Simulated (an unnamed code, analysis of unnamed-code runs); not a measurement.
# Li2O (Fm-3m):V_O (F centre), energy along the line between two charge states (+1/0)

How strongly does a change of charge at V_O (F centre) couple to the lattice of Li2O (Fm-3m)? We take a cell of 48 host atoms with 1 O taken out, with the states relaxed beforehand.

Method: plane-wave PAW DFT, LDA; two charge states of a defect supercell on the line between their minima, with what follows for optical transitions and capture, in the unnamed code.

**1. Starting point**

The cell holds 47 atoms: 32 Li and 15 O. Cell: a = 7.784 Å, b = 7.784 Å, c = 7.784 Å, α = 109.5°, β = 109.5°, γ = 109.5°. It derives from Li2O (space group Fm-3m). Nearest the centre at fractional (0.500, 0.250, 0.250): Li11 at 2.04 Å, Li10 at 2.04 Å, Li14 at 2.04 Å, Li5 at 2.04 Å, Li26 at 2.04 Å, Li22 at 2.04 Å, Li31 at 2.04 Å, Li25 at 2.05 Å.

Screening for the image-charge correction: ε∞ = 2.93, ε0 = 6.74, computed on the host (DFPT, PBEsol, on the LDA cell), and a cell off the functional's own equilibrium shifts the ionic part.

The cell's shortest repeat is 7.8 Å.

Found beforehand by place-levels on the two relaxed states: the level (+1/0) lies 2.23 eV above the valence top of a gap of 4.96 eV (LDA).

**2. Charge 0 at its own minimum**

This point is the zero of the line: the relaxed structure of the state that holds the electron.

cc1.q0.l0/input.yaml reads:

```yaml
crystal:
  lattice:
    - [-4.49390788, 4.49390788, 4.49390788]
    - [4.49390788, -4.49390788, 4.49390788]
    - [4.49390788, 4.49390788, -4.49390788]
  atoms:
    - { symbol: Li, position: [-0.00061549828, -0.00175275087, 0.24970341821] }
    - { symbol: Li, position: [-0.00058889533, 0.24948251384, -0.00154965363] }
    - { symbol: Li, position: [0.00060061994, 0.49877299733, 0.75043530943] }
    - { symbol: Li, position: [0.00051778044, 0.74978535867, 0.49919361592] }
    - { symbol: Li, position: [0.23774758036, -0.01288145967, -0.01241445639] }
    - { symbol: Li, position: [0.24891054824, 0.24952820196, 0.74946144289] }
    - { symbol: Li, position: [0.25079396666, 0.50076311398, 0.50098857296] }
    - { symbol: Li, position: [0.24879596115, 0.74903633488, 0.24981612529] }
    - { symbol: Li, position: [0.49994231187, -0.00166409496, 0.74927437844] }
    - { symbol: Li, position: [0.4998053749, 0.24940198445, 0.51179657422] }
    - { symbol: Li, position: [0.49998597198, 0.51147398093, 0.24987822293] }
    - { symbol: Li, position: [0.50015813248, 0.74907137283, -0.00128822811] }
    - { symbol: Li, position: [0.75125276826, 0.00037900726, 0.50112244747] }
    - { symbol: Li, position: [0.76222007883, 0.24955974388, 0.25007018245] }
    - { symbol: Li, position: [0.75101570894, 0.50058803654, 0.00063682623] }
    - { symbol: Li, position: [0.74921324482, 0.75014112938, 0.75035876363] }
    - { symbol: Li, position: [-0.00022982871, 0.00011090611, 0.74950917119] }
    - { symbol: Li, position: [0.0004983009, 0.24954487551, 0.50078900983] }
    - { symbol: Li, position: [0.00030677523, 0.50034903027, 0.24975708986] }
    - { symbol: Li, position: [-0.00051430909, 0.74908189223, 0.00036942994] }
    - { symbol: Li, position: [0.24893301687, -0.00150377247, 0.4991254038] }
    - { symbol: Li, position: [0.23697915901, 0.24932809758, 0.24961270541] }
    - { symbol: Li, position: [0.24914773852, 0.49889498348, -0.00108395452] }
    - { symbol: Li, position: [0.25079728478, 0.74914836815, 0.74957487067] }
    - { symbol: Li, position: [0.49999381701, -0.01337864184, 0.24982961719] }
    - { symbol: Li, position: [0.49996586404, 0.24930773327, -0.01284307354] }
    - { symbol: Li, position: [0.50001133566, 0.50043265917, 0.75008303622] }
    - { symbol: Li, position: [0.49996398097, 0.74981532115, 0.50063359425] }
    - { symbol: Li, position: [0.7494032518, -0.00123596388, -0.00098271474] }
    - { symbol: Li, position: [0.75078896975, 0.24954683666, 0.75010401828] }
    - { symbol: Li, position: [0.76288672353, 0.51232830705, 0.51282605669] }
    - { symbol: Li, position: [0.75099539029, 0.74986239644, 0.25008302045] }
    - { symbol: O, position: [-0.00179300756, -0.00136381121, -0.00108249175] }
    - { symbol: O, position: [-9.308e-06, 0.24948293559, 0.74982725712] }
    - { symbol: O, position: [0.00182399393, 0.50038758704, 0.5008092972] }
    - { symbol: O, position: [-7.228393e-05, 0.74946986477, 0.24983936645] }
    - { symbol: O, position: [0.24912982077, -0.00142069857, 0.7480597807] }
    - { symbol: O, position: [0.249073956, 0.24951869057, 0.50061321379] }
    - { symbol: O, position: [0.2490509517, 0.50030960704, 0.24981699137] }
    - { symbol: O, position: [0.2491704739, 0.74773987894, -0.000990506] }
    - { symbol: O, position: [0.49997811197, -0.00137824939, 0.50066654094] }
    - { symbol: O, position: [0.50000138896, 0.50030139202, -0.00099445076] }
    - { symbol: O, position: [0.50002787502, 0.74957844136, 0.7498417832] }
    - { symbol: O, position: [0.7508669791, -0.00141045706, 0.2498678125] }
    - { symbol: O, position: [0.75078612191, 0.2494543084, -0.00101845092] }
    - { symbol: O, position: [0.75085101785, 0.50033403163, 0.75162139993] }
    - { symbol: O, position: [0.75087213058, 0.75117092482, 0.50072721989] }
  host:
    repeats: [1, 1, 1]
    atoms:
      - { symbol: Li, position: [0.0, 0.0, 0.25] }
      - { symbol: Li, position: [0.0, 0.25, 0.0] }
      # ... 46 more atoms of the perfect host
basis:
  ecutwfc: 420
  xc_grid: 2
hamiltonian:
  xc: lda
kpoints:
  mp_grid: { grid: [1, 1, 1] }
scf:
  occupations: { method: fermi_dirac, width: 0.01 }
  max_iter: 80
output:
  forces: true
  charged_corrections:
    epsilon: 2.93
    static_epsilon: 6.74
    defect_position: [0.5, 0.25, 0.25]
  eigenvalues: true
checkpoint:
  read: "../q0.relax_smeared.run"
  write: "../cc1.q0.l0.run"
  compress: false
  write_wavefunctions: false
  write_every: 100000
```

Run with:

```sh
dft run input.yaml --threads 4 --pin off --max-ram 7536MiB --backend cpu --events-out ev --progress --plain --runs-dir out
```

Numbers of over 12 decimals in the logs are rounded to 6 here.

Log:

```text
[... repeated set-up lines and file paths are left out, and long positions are rounded to six places ...]
Engine: dft, x86_64-unknown-linux-gnu
Pseudopotentials: kind: paw
Pseudopotential: Li, paw, valence charge 3, recommended cutoff 420 eV (normal), Li.paw
Pseudopotential: O, paw, valence charge 6, recommended cutoff 420 eV (normal), O.paw
Functional definition: SPW92
  exchange = slater_x
  correlation = pw_c
Crystal: 47 atoms, lattice volume = 363.022 Å³
Basis set: ecut = 420 eV, 7011 PW (Γ), exchange–correlation on 108×108×108 points (8 copies of the dense FFT grid, shifted against one another)
Bands: 140, of which v1, the nominal top of the filled ones, is band 93 counted from 1 (92 counted from 0)
Symmetry: 1 space group operations
Space group: P1 (ITA 1), of the structure as read, at distance tolerance 7.1e-5 Å
k-points: 1
Non-local potential: Li, projectors of the file, l = 0: 3, l = 1: 2, l = 2: 1
Non-local potential: O, projectors of the file, l = 0: 2, l = 1: 2, l = 2: 1
PAW form: soft (Blöchl's): semilocal exchange-correlation on the pseudo side does not see the compensation charge
PAW frozen core: O, regenerated for the run's functional, and the local potential with it (the file was generated under x = pbe(κ = 0.804, μ = 0.219515), c = pbe(β = 0.066725))
PAW one-centre angular grid: Li, 110 points (default); XC on 64 Gauss nodes
PAW one-centre angular grid: O, 110 points (default); XC on 64 Gauss nodes
Initial density: read from a saved state, or passed on in memory by an earlier SCF of this step, an earlier step, the calling program or the single point that the run made first
Initial wavefunctions: those read from a saved state, or passed on in memory by an earlier step or the calling program
Functional: x = slater, c = lda
SCF iter   1: F=—  HF=-14830.978470 eV  |F-HF|=—  |Δ(HF+E_count)|=         —  Δρ=7.38e-9  dr2=1.55e-13  ethr=1.00e-12  ⟨swp⟩=3.0  Hψ=320  notcnv=0
preconditioner: auto → Resta (q_TF=auto, 2.441 Å⁻¹)  ε∞=3.0  [insulator: Δε(μ)=2.504 eV  Ē_g=15.276 eV  σ=0.010 eV  W_gap=1.00  n_scr=86 (ndim 8)  ℏωp=21.5 eV  f_vac=0.000  D(μ)=0.00/eV (n_scr^D=0)  ε∞_Penn≈3.0]
iter 2 did not close the SCF: its close was put off for the readings that it lacked (scf_convergence_deferred on its scf_iter line)
SCF iter   2: F=-14830.978470 eV  HF=-14830.978470 eV  |F-HF|=1.09e-11  |Δ(HF+E_count)|=  5.46e-12  Δρ=4.22e-9  dr2=5.66e-14  ethr=1.00e-12  ⟨swp⟩=1.0  Hψ=144  notcnv=0
iter 3 did not close the SCF: its close was put off for the readings that it lacked (scf_convergence_deferred on its scf_iter line)
SCF iter   3: F=-14830.978470 eV  HF=-14830.978470 eV  |F-HF|=0.00e0  |Δ(HF+E_count)|=  3.64e-12  Δρ=3.10e-9  dr2=2.17e-14  ethr=1.00e-12  ⟨swp⟩=1.0  Hψ=244  notcnv=0
iter 4 did not close the SCF: its close was put off for the readings that it lacked (scf_convergence_deferred on its scf_iter line)
SCF iter   4: F=-14830.978470 eV  HF=-14830.978470 eV  |F-HF|=1.27e-11  |Δ(HF+E_count)|=  3.64e-12  Δρ=1.57e-9  dr2=5.75e-15  ethr=1.00e-12  ⟨swp⟩=1.0  Hψ=244  notcnv=0
iter 5 did not close the SCF: its close was put off for the readings that it lacked (scf_convergence_deferred on its scf_iter line)
SCF iter   5: F=-14830.978470 eV  HF=-14830.978470 eV  |F-HF|=1.82e-12  |Δ(HF+E_count)|=  3.64e-12  Δρ=6.57e-10  dr2=9.51e-16  ethr=1.00e-12  ⟨swp⟩=1.0  Hψ=244  notcnv=0
SCF iter   6: F=-14830.978470 eV  HF=-14830.978470 eV  |F-HF|=1.82e-12  |Δ(HF+E_count)|=    0.00e0  Δρ=1.38e-10  dr2=4.03e-17  ethr=1.00e-12  ⟨swp⟩=1.0  Hψ=244  notcnv=0
SCF 1 converged in 6 iterations: F = -14830.978470 eV  dr2 = 4.03e-17
  greatest PAW one-centre occupation: 1.001 electrons in one spin orbital (limit 2), on the Li atom at site 6 (counted from 0), in its partial waves of l = 0
SCF converged after 6 iterations
Free energy (F): -14830.978470 eV
Harris-Foulkes:  -14830.978470 eV  (|F-HF|=1.82e-12)
Internal energy: -14830.978470 eV  (E = F + TS)
E sigma→0 (E₀):  -14830.978470 eV
Fermi energy:    6.740288 eV
--- Per-component energies (eV) ---
  E_band       = -2679.239445
  E_kinetic    = 3398.187115
  E_local      = -8848.848071  (includes V_loc(G=0)·N_el)
  E_nonlocal   = -297.603246
  E_hartree    = 2944.090532
  E_xc         = -1467.204013
  E_vxc        = -1893.971360  (∫ρ·V_xc dr)
  E_paw        = -2805.794534  (= ΣΔE_a)
  E_vpaw       = -925.222985  (= ΣTr[D̂ρ^β])
  E_aug_tail   = 0.038037  (compensation charges beyond the density's cutoff)
  E_ewald      = -7755.298113
  E_core_change = 1.453822  (= ΣΔE_core)
  E_smearing   = -0.000000  (= −TS)
  E_closure    = -0.000000  (closes the sum)
  Σ components = -14830.978470   (vs F -14830.978470, Δ=0.00e0)
--- Forces (eV/Å), atoms counted from 1 ---
  atom   1  Li     0.00420273    -0.00060985    -0.00158994
  atom   2  Li     0.00512207     0.00279236    -0.00544561
  [... 2 atoms left out ...]
  atom   5  Li    -0.00225950    -0.00573266    -0.00425959
  [... 4 atoms left out ...]
  atom  10  Li     0.00581312     0.00758110    -0.00241664
  atom  11  Li     0.00623080    -0.00656163     0.00679907
  [... 2 atoms left out ...]
  atom  14  Li    -0.00669986     0.00246666     0.00615473
  [... 7 atoms left out ...]
  atom  22  Li     0.00398486     0.00092352     0.00121868
  [... 2 atoms left out ...]
  atom  25  Li    -0.00031616    -0.00073366     0.00045371
  atom  26  Li     0.00040607    -0.00395025     0.00323420
  [... 4 atoms left out ...]
  atom  31  Li     0.00207205    -0.00013710     0.00043025
  [... 7 atoms left out ...]
  atom  39  O      0.00275702    -0.00604254     0.00243783
  [... 7 atoms left out ...]
  atom  47  O      0.00853314     0.00133289     0.00592895
  max |Σ_I F_I| component: 6.94e-10 eV/Å
--- Band table (eV) ---
  k-point 0: bands = ["-38.8081", "-38.6382", "-38.6381", "-38.6379", [... 132 left out ...] "16.7584", "16.7587", "16.8272", "16.8291"]
```

Run time: 0.58 s. Hardware: 4 threads of AMD EPYC 9R45, shared host; peak memory 0.51 GiB.

**3. The two energy curves**

To see how much energy the lattice takes up, both states are solved on one line of structures that joins their minima and runs past them.

Structures on the straight line R(λ) = R₀ + λ (R₁ − R₀), with the centre of mass held: λ = 0 is the minimum of charge 0, λ = 1 that of charge +1. Each run starts from a saved state.

One of them, charge +1, moment 1, at λ = -0.6:

The input cc1.qp1_M1.lm0.6/input.yaml repeats cc1.q0.l0/input.yaml but for the atoms, which stand at λ = -0.6, and these sections:

```yaml
total_charge: 1
magnetization:
  spin_polarized: true
  initial_magnetization: 1
  spin_locking: { lock_magnetization: hard }
output:
  forces: true
  charged_corrections:
    epsilon: 2.93
    static_epsilon: 6.74
    defect_position: [0.5, 0.25, 0.25]
checkpoint:
  read: "../qp1_M1.relax_smeared.run"
  write: "../cc1.qp1_M1.lm0.6.run"
  compress: false
  write_wavefunctions: false
  write_every: 100000
```

Log:

```text
[...]
Warning: checkpoint.read: the run can stay near the saved state's solution: 47 site(s) moved relative to the saved geometry (max |Δs| = 1.731e-2 fractional); [...]
[...]
Crystal: 47 atoms, lattice volume = 363.022 Å³
Basis set: ecut = 420 eV, 7011 PW (Γ), exchange–correlation on 108×108×108 points (8 copies of the dense FFT grid, shifted against one another)
[...]
E_corr1          = +0.994970  (monopole, q²α_M/2εL)
  F Makov-Payne    = n/a  (the rows are of the electrons' constant alone; dft place-levels tells what screens the charge)
  no potential alignment in this run, which stands beside a crystal: run the host's input off dft write-host-input, and read the two finished runs by dft place-levels (neither reads a slab, a wire or a sheet, whose cell leaves a vacuum)
--- Band table (eV) ---
[...]
[key lines of the parts left out:]
SCF converged after 8 iterations
Magnetization: 1.0000 μB (93.0000 up, 92.0000 down)
Free energy (F): -14835.886506 eV
Fermi energy:    4.287639 (↑ 5.832162, ↓ 3.964914) eV
```

It took 1.5 s on 4 threads; peak memory 0.64 GiB; 5.2 s of CPU time.

One of them, charge 0, at λ = -0.6:

The input cc1.q0.lm0.6/input.yaml has the atoms of cc1.qp1_M1.lm0.6/input.yaml; these sections differ:

```yaml
checkpoint:
  read: "../q0.relax_smeared.run"
  write: "../cc1.q0.lm0.6.run"
  compress: false
  write_wavefunctions: false
  write_every: 100000
```

Left out against it: total_charge and magnetization.

Log:

```text
[...]
Crystal: 47 atoms, lattice volume = 363.022 Å³
Basis set: ecut = 420 eV, 7011 PW (Γ), exchange–correlation on 108×108×108 points (8 copies of the dense FFT grid, shifted against one another)
Bands: 140, of which v1, the nominal top of the filled ones, is band 93 counted from 1 (92 counted from 0)
Symmetry: 1 space group operations
[...]
k-points: 1
[...]
[... 2 atoms left out ...]
  atom  25  Li    -0.20710681     0.20539333    -0.20604527
  atom  26  Li    -0.20702608    -0.21248923     0.21187741
  [... 4 atoms left out ...]
  atom  31  Li     0.21029080     0.20641390     0.20700403
  [... 10 atoms left out ...]
  atom  42  O     -0.00320012     0.18455869    -0.18698481
  [... 4 atoms left out ...]
  atom  47  O     -0.18162725     0.00300350    -0.18573591
  max |Σ_I F_I| component: 2.30e-6 eV/Å
--- Band table (eV) ---
[...]
[key lines of the parts left out:]
SCF converged after 6 iterations
Free energy (F): -14830.888517 eV
Fermi energy:    6.600956 eV
```

The job ended after 0.68 s (4 threads; peak memory 0.5 GiB; 2 s of CPU time).

All points, each state counted from its own lowest energy (eV):

```tsv
λ	Q (amu½ Å)	charge +1, moment 1	charge 0
-0.6	-0.383	0.6645	0.0900
-0.3	-0.191	0.4355	0.0225
0	0.000	0.2557	0.0000
0.33	0.210	0.1138	0.0254
0.67	0.427	0.0274	0.1045
1	0.638	0.0000	0.2306
1.3	0.829	0.0220	0.3857
1.6	1.020	0.0874	0.5778
```

The 16 points took 17 s together, 0.8 s each at the median.

On a common scale the upper curve is charge +1 with an electron at the conduction bottom, so its minimum is set 2.73 eV (gap less level) over that of charge 0.

**4. Configuration-coordinate diagram**

Each curve is fitted by a parabola E = ½ Ω² Q² through its own minimum; ħΩ is the phonon energy of the one effective mode and S = relaxation energy / ħΩ its Huang–Rhys factor.

ΔQ = 0.638 amu½ Å, ΔR = 0.234 Å, so the mode's mass is 7.4 amu.

```tsv
state	ħΩ (meV)	relaxation energy (eV)	S	largest miss of the parabola (meV)
charge +1, moment 1	72.9	0.256	3.51	5.6
charge 0	68.4	0.231	3.37	8.1
```

Move from the lower to the upper state's minimum by atom:

```tsv
atom	x (Å)	y (Å)	z (Å)	size
Li11	0.0460	-0.0460	0.0460	0.0797
Li10	0.0460	0.0470	-0.0450	0.0797
Li14	-0.0460	0.0440	0.0460	0.0785
Li5	-0.0440	-0.0460	-0.0450	0.0780
Li26	-0.0420	-0.0430	0.0430	0.0739
Li25	-0.0420	0.0420	-0.0420	0.0727
Li22	0.0430	-0.0410	-0.0420	0.0728
Li31	0.0420	0.0410	0.0420	0.0722
Li29	-0.0170	-0.0040	-0.0050	0.0182
Li30	-0.0040	0.0170	0.0040	0.0179
Li28	0.0160	0.0050	-0.0050	0.0175
Li32	-0.0050	0.0030	0.0160	0.0170
```

**5. Vertical changes of charge, corrected**

In an optical transition the ions can't follow, so only the electrons screen the change of charge; place-levels corrects the end points with that in mind.

cc1.vertical.yaml reads:

```yaml
host:
  run: host.point.run
  levels_from: { run: edges.point.run }
states: [qp1_M1.point.run, q0.point.run]
geometry_from:
  qp1_M1.point.run: qp1_M1.relax_smeared.run
  q0.point.run: q0.relax_smeared.run
  cc1.qp1_M1.l1.run: qp1_M1.relax_smeared.run
  cc1.q0.l0.run: q0.relax_smeared.run
chemical_potentials:
  O:
    energy: -552.351713
    dataset: "<sha256 of the dataset>"
epsilon: 2.93
static_epsilon: 6.74
vertical:
  - { from: cc1.qp1_M1.l1.run, to: cc1.q0.l1.run, alignment: { sites: { defect_position: [0.5, 0.25, 0.25] } } }
  - { from: cc1.q0.l0.run, to: cc1.qp1_M1.l0.run, alignment: { sites: { defect_position: [0.5, 0.25, 0.25] } } }
```

Run with:

```sh
dft place-levels cc1.vertical.yaml -- --threads 4 --pin off --max-ram 7536MiB
```

Log:

```text
[...]
(+1/0) 2.232 eV above the valence edge, 2.727 eV under the conduction edge
formation energy of charge +1: +4.593 eV with the Fermi level at the valence edge
formation energy of charge 0: +6.825 eV with the Fermi level at the valence edge
vertical +1 to 0: -2.005 eV against the conduction edge, +2.954 eV against the valence edge
  from vertical[0].from (cc1.qp1_M1.l1.run) to vertical[0].to (cc1.q0.l1.run): correction +0.294 eV (with +0.000 eV of the moments' energy among images, +0.000 omitted), at epsilon 2.93, the first's at 6.74; [...]
  one-particle level at charge +1: +2.076 eV over the valence edge, correction -0.575 eV
  of that level: its mesh has one k-point along a cell vector, or a list of points, so that it can be tenths of an eV off: output.eigenstates.nscf_kmesh removes part of the error, and two divisions an axis in kpoints.mp_grid remove most of it
  one-particle level at charge 0: +3.904 eV over the valence edge, correction +1.164 eV
[...]
vertical 0 to +1: +3.494 eV against the conduction edge, -1.465 eV against the valence edge
[...]
charge 0: +0.000 eV for its dipole among its images, +0.000 omitted
  of states[0] (qp1_M1.point.run): how wide its charge is, is not read beside other atoms or cores, and a band state would take no correction. [...]
  of states[1] (q0.point.run): its only k-point is the zone centre, where a defect's energies can be off by tenths of an eV or more: see "From the zone centre to a mesh" in the quickstart; [...]
  of vertical[0].from (cc1.qp1_M1.l1.run): its only k-point is the zone centre, where a defect's energies can be off by tenths of an eV or more: see "From the zone centre to a mesh" in the quickstart; [...]
  of vertical[0].to (cc1.q0.l1.run): its only k-point is the zone centre, where a defect's energies can be off by tenths of an eV or more: see "From the zone centre to a mesh" in the quickstart; [...]
  of vertical[1].from (cc1.q0.l0.run): its only k-point is the zone centre, where a defect's energies can be off by tenths of an eV or more: see "From the zone centre to a mesh" in the quickstart; [...]
  of vertical[1].to (cc1.qp1_M1.l0.run): its only k-point is the zone centre, where a defect's energies can be off by tenths of an eV or more: see "From the zone centre to a mesh" in the quickstart; [...]
```

Wall time 0.15 s (4 threads).

Vertical changes of charge, corrected (eV). The first two columns give the cost with the electron taken from or given to that edge; the vertical level is the first column, with its sign turned where an electron leaves. One-particle levels count from the valence top, with their correction in brackets; a star marks one that the program finds not clear of the host's bands.

```tsv
charges	cost, electron at the valence top	cost, electron at the conduction bottom	correction	one-particle level, first charge	second charge
+1 to 0	2.95	-2.00	0.29	2.08 (-0.57)	3.90 (+1.16)
0 to +1	-1.46	3.49	0.71	2.54 (+0.19)	0.48 (-1.61)
```

(Continued in part 2 of 2.)

[Logs are printed without paths, hosts, clocks, repeated set-up lines and the standing remarks that a program may print on its own settings, such as how far it seeks lower states.]

[Hosts, paths, dates, database ids (printed as entryN), source tags and the programs' standing remarks are cut or masked in the printed files.]

[For some hosts the program warned that the k-mesh of the response run may be too coarse for force constants and the static dielectric constant; such warnings are not shown here.]
